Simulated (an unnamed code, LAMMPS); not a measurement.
## Aqueous Ca2+ and TFSI-, 2.6 mol of salt per kg of water at 280 K (188 atoms): a reference run and its variants

Density of this cell: 1.51 g/cm³. The cell holds 188 atoms: 4 N, 8 S, 58 O, 8 C, 24 F, 84 H and 2 Ca. Cell: a = 12.906 Å, b = 12.906 Å, c = 12.906 Å, α = 90.0°, β = 90.0°, γ = 90.0°. 42 H2O, 2 Ca2+, 4 TFSI- placed at random, at 1.51 g/cm³; overlaps pushed apart, then 10 ps at 420 K with divalent ions of Li, Roberts, Chakravorty and Merz (J. Chem. Theory Comput. 9, 2733 (2013)); MMFF94 bonds, angles, torsions, charges and radii (Halgren, J. Comput. Chem. 17, 490 (1996)) in harmonic and 12-6 forms; SPC/E water (Berendsen, Grigera and Straatsma, J. Phys. Chem. 91, 6269 (1987)). Snapshot after 20 ps at 280 K and fixed volume.

Geometry: as built.

Reference run: Kohn-Sham DFT, PBE+D4, PAW (set soft_2), plane waves (unnamed code), cutoff 420 eV, Γ point, fixed occupations.

* r.m.s. force component: 0.8389 eV/Å
* pressure: -1.135 GPa
* gap (highest filled to lowest empty level): 3.264 eV
* SCF cycles: 11
* time: 24 s on 8 threads of Intel Xeon Platinum 8488C (Sapphire Rapids), shared host

Variants, in no order:
A. charge -1 (smearing 0.025 eV, spin polarised)
B. basis.ecutwfc = "450 eV", scf.occupations.method = "fermi_dirac" and scf.occupations.width = 0.005
C. support functions medium
D. cutoff 300 eV

**Question.** Rank the variants by how far their forces lie from the reference's, least first.

B, C, D, A.

```tsv
variant	Δ force, r.m.s. (meV/Å)	share of r.m.s. force (%)
B. basis.ecutwfc = "450 eV", scf.occupations.method = "fermi_dirac" and scf.occupations.width = 0.005	2.39	0.285
C. support functions medium	10.3	1.22
D. cutoff 300 eV	73.6	8.78
A. charge -1 (smearing 0.025 eV, spin polarised)	182	21.7
```

[Logs are printed without paths, hosts, clocks, repeated set-up lines and the standing remarks that a program may print on its own settings, such as how far it seeks lower states.]

[Hosts, paths, dates, database ids (printed as entryN), source tags and the programs' standing remarks are cut or masked in the printed files.]

[The MMFF94 radii named for the starting cell were scaled by 0.96; in molecules described by MMFF94, hydrogen bound to N, O or S took a small fixed 12-6 site in their place.]
